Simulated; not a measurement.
# The substitutional impurity Cd_Si in Si3N4 (P6_3/m) at charge −2, part 2 of 2

How does the lattice of Si3N4 (P6_3/m) respond to Cd_Si at charge −2, and which states lie at the filling edge? The model is a cell of 126 host atoms with 1 Si taken out and 1 Cd put in.

Plane-wave PAW DFT, PBEsol; relaxation and single points of a defect supercell at fixed charge in a uniform background.

So far: The structure; Geometry, PBEsol.

## Step 3: Levels and charges at this geometry

Level of this step: plane-wave PAW DFT, PBEsol; single point of a charged defect supercell on the structure relaxed with PBEsol; PAW set soft_1.

Defect states can disperse in a cell of this size, so the energy is taken again at a 2×2×2 shifted mesh, on the relaxed structure. This run also reports how far each state near the gap is spread.

The sampling is now a 2×2×2 shifted mesh.

File qm2.point/input.yaml:

```yaml
crystal:
  checkpoint: "../qm2.relax.run"
  host: checkpoint
total_charge: -2
basis:
  ecutwfc: 420
  xc_grid: 2
hamiltonian:
  xc: pbesol
  pseudopotentials: { kind: paw, paw: { folder: soft_1 }, xc_functional: pbe }
kpoints:
  mp_grid: { grid: [2, 2, 2], shift: [0.5, 0.5, 0.5] }
scf:
  occupations: { method: fermi_dirac, width: 0.01 }
  max_iter: 80
output:
  forces: true
  eigenvalues: true
  charged_corrections:
    epsilon: [4.29, 4.29, 4.37]
    static_epsilon: [8.29, 8.29, 8.25]
    defect_position: [0.352834, 0.473222, 0.583333]
  eigenstates: { localisation: true }
  populations: true
checkpoint:
  read: "../qm2.relax.run"
  write: "../qm2.point.run"
  compress: false
  write_wavefunctions: false
  write_every: 100000
```

On the command line:

```console
dft run input.yaml --threads 8 --pin off --max-ram 15073MiB --backend cpu --events-out ev --progress --plain --runs-dir out
```

Numbers of over 12 decimals in the logs are rounded to 6 here.

Output:

```text
[...]
crystal.checkpoint: the structure is that of <dir>, a `relax` run, at its step 8: its result, under pbesol at a charge of -2 e; 126 atoms read, 0 with a starting moment; crystal.structure_sha256 for this input is
[...]
Crystal: 126 atoms, lattice volume = 1318.628 Å³
Basis set: ecut = 420 eV, 25805 PW (Γ), exchange–correlation on 180×180×120 points (8 copies of the dense FFT grid, shifted against one another)
Bands: 423, of which v1, the nominal top of the filled ones, is band 297 counted from 1 (296 counted from 0)
Symmetry: 1 space group operations
[...]
k-points: 4 of 8 (time reversal used)
[...]
Stability of the state it starts from, as read at its close in the unpolarized treatment: not read negative (Ritz values of 1 − χ₀K, real part plus size of imaginary part, from 1.1 to 1.5, by its mixing steps under no symmetry)
[...]
iter 1 solved again at ethr=5.51e-7 eV; its pass at ethr=3.10e-3 eV (dr2=3.28e-3 eV) is discarded
[...]
SCF iter   4: F=-68501.722171 eV  HF=-68501.722171 eV  |F-HF|=2.80e-8  |Δ(HF+E_count)|=   4.59e-8  Δρ=1.21e-6  dr2=3.27e-8  ethr=1.68e-11  ⟨swp⟩=10.5  Hψ=7030  notcnv=0
SCF 1 converged in 4 iterations: F = -68501.722171 eV  dr2 = 3.27e-8
[...]
SCF converged after 4 iterations
Free energy (F): -68501.722171 eV
[...]
Internal energy: -68501.722171 eV  (E = F + TS)
E sigma→0 (E₀):  -68501.722171 eV
Fermi energy:    10.633951 eV
[...]
--- Forces (eV/Å), atoms counted from 1 ---
  atom   1  Si     0.00075710    -0.00115905     0.00269491
  atom   2  Si    -0.00400607     0.00037110    -0.00403030
  [... 41 atoms left out ...]
  atom  44  Cd     0.00530369    -0.00554347     0.00118120
  [... 7 atoms left out ...]
  atom  52  Si     0.00235209     0.00234777     0.00110735
  [... 3 atoms left out ...]
  atom  56  Si     0.00534485     0.00218601    -0.00093828
  [... 5 atoms left out ...]
  atom  62  N     -0.00856168    -0.00004700    -0.00057754
  [... 4 atoms left out ...]
  atom  67  N      0.00231241     0.00062729     0.00235121
  [... 3 atoms left out ...]
  atom  71  N      0.00252741    -0.00604762     0.00168629
  [... 11 atoms left out ...]
  atom  83  N      0.00381177     0.00047843    -0.00136250
  [... 2 atoms left out ...]
  atom  86  Si    -0.00288382     0.00122742     0.00143176
  [... 26 atoms left out ...]
  atom 113  N      0.00295616    -0.00543160    -0.00122145
  [... 13 atoms left out ...]
  max |Σ_I F_I| component: 2.48e-5 eV/Å
[...]
F Makov-Payne    = n/a  (the rows are of the electrons' constant alone; dft place-levels tells what screens the charge)
[...]
--- Band table (eV) ---
[...]
[... further k-points left out ...]
--- Löwdin populations: 126 sites ---
  site symbol       q [e]
     0     Si      2.6516
     1     Si      2.6918
  [... 41 atoms left out ...]
    43     Cd     18.4707
  [... 7 atoms left out ...]
    51     Si      2.6795
  [... 3 atoms left out ...]
    55     Si      2.6842
  [... 5 atoms left out ...]
    61      N      6.0748
  [... 4 atoms left out ...]
    66      N      6.0723
  [... 3 atoms left out ...]
    70      N      6.0700
  [... 11 atoms left out ...]
    82      N      5.9049
  [... 2 atoms left out ...]
    85     Si      2.6917
  [... 26 atoms left out ...]
   112      N      6.0700
  [... 13 atoms left out ...]
  spilling = 0.014070 (of n_electrons = 594.000000)
```

Elapsed: 2.1 min, on 8 threads of Arm Neoverse V1, shared host; peak memory 9.4 GiB; 16 min of CPU time.

Under PBEsol at a 2×2×2 shifted mesh the largest force component on this structure is 0.01 eV/Å.

States next to the filling edge at the first k-point, on the run's own zero (eigenstates.tsv). The participation number counts the atoms that a state is spread over, of 126; bands count from 0.

| spin | band | energy (eV) | occupation | participation | largest share on | share |
| --- | --- | --- | --- | --- | --- | --- |
| both | 291 | 7.884 | 2.00 | 25.6 | N113 | 0.12 |
| both | 292 | 7.997 | 2.00 | 42.6 | N66 | 0.06 |
| both | 293 | 8.154 | 2.00 | 11.9 | N71 | 0.20 |
| both | 294 | 8.376 | 2.00 | 9.5 | N67 | 0.26 |
| both | 295 | 8.436 | 2.00 | 8.6 | N62 | 0.27 |
| both | 296 | 8.537 | 2.00 | 4.9 | N62 | 0.43 |
| both | 297 | 12.723 | 0.00 | 92.1 | Si15 | 0.02 |
| both | 298 | 12.815 | 0.00 | 92.5 | Si100 | 0.03 |
| both | 299 | 12.851 | 0.00 | 95.2 | Si13 | 0.03 |
| both | 300 | 12.957 | 0.00 | 71.2 | Si51 | 0.03 |
| both | 301 | 13.014 | 0.00 | 71.1 | Si45 | 0.03 |

Under PBEsol at the first k-point of a 2×2×2 shifted mesh, the highest filled state is spread over 5 of 126 atoms, and the lowest empty one, 4.19 eV above it, is spread over 92 of 126 atoms.

Valence electrons by atom (Löwdin), nearest atoms first, with the excess over far atoms of the same element, which can also hold differences between inequivalent host sites (the log counts sites from 0):

| atom | distance from the centre (Å) | electrons | excess |
| --- | --- | --- | --- |
| Cd44 | 0.07 | 18.471 | - |
| N67 | 2.00 | 6.072 | 0.159 |
| N113 | 2.08 | 6.070 | 0.157 |
| N71 | 2.08 | 6.070 | 0.157 |
| N62 | 2.08 | 6.075 | 0.162 |
| Si86 | 2.92 | 2.692 | 0.039 |
| Si2 | 2.92 | 2.692 | 0.039 |
| Si56 | 3.07 | 2.684 | 0.032 |

From the caveats of place-levels on the PBEsol run of this state at a 2×2×2 shifted mesh, each cut to its opening words:

- charge −2: it parts from the run at its places by a charge that spreads by about 2.6 Å along one vector (1.5 Å or more is wide), by its potential at epsilon [4.29, 4.29, [...]
- charge −2: its displacements don't fall off away from the defect: farther atoms stand 0.033 Å off the host's places

## Step 4: Outcome

```
charge                                                                 : −2
total moment                                                           : none, the run has no spin polarisation
energy gained in the first finished relaxation of this state as set up : 13.12 eV, from the randomly displaced start
largest displacement from the ideal sites                              : 0.35 Å
neighbours of Cd44                                                     : N 2.05, N 2.05, N 2.07, N 2.08, Si 2.92, Si 2.92 Å
move of Cd44 off its site                                              : 0.07 Å
highest filled state at the first k-point                              : spread over 5 of 126 atoms
lowest empty state at the first k-point                                : 4.19 eV above it, spread over 92 of 126 atoms
```

In words: At charge −2 the cell relaxes by 13.12 eV from its start (a figure that depends in part on that start) in its first finished relaxation; after the last one (PBEsol) atoms stand up to 0.35 Å from the ideal sites; at the first k-point the highest filled state is spread over 5 of 126 atoms and the lowest empty one lies 4.19 eV above it. place-levels (PBEsol) holds charge −2 at 0 μB, and puts (−1/−2) at 0.75 eV above the valence top, with a gap of 4.19 eV. The energy fell by 13.122 eV from the randomly displaced start; against the sites as typed, N71 ends farthest off, by 0.35 Å, once the mean shift is taken out. Against a neutral run at the same places, place-levels reads the difference in charge as wide (2.57 Å where it is widest against the cell, wide from 1.51 Å); the carrier so read can be that of either run. Limits: the images are only 8.7 Å apart; PBEsol makes the gap too small and tends to spread out bound carriers; spin–orbit coupling, which can matter with heavy atoms, is left out.

[Logs are printed without paths, hosts, clocks, repeated set-up lines and the standing remarks that a program may print on its own settings, such as how far it seeks lower states.]

[Hosts, paths, dates, database ids (printed as entryN), source tags and the programs' standing remarks are cut or masked in the printed files.]

[A defect's name tells the site on which it was built; relaxed atoms can leave that site.]

[For some hosts the program warned that the k-mesh of the response run may be too coarse for force constants and the static dielectric constant; such warnings are not shown here.]
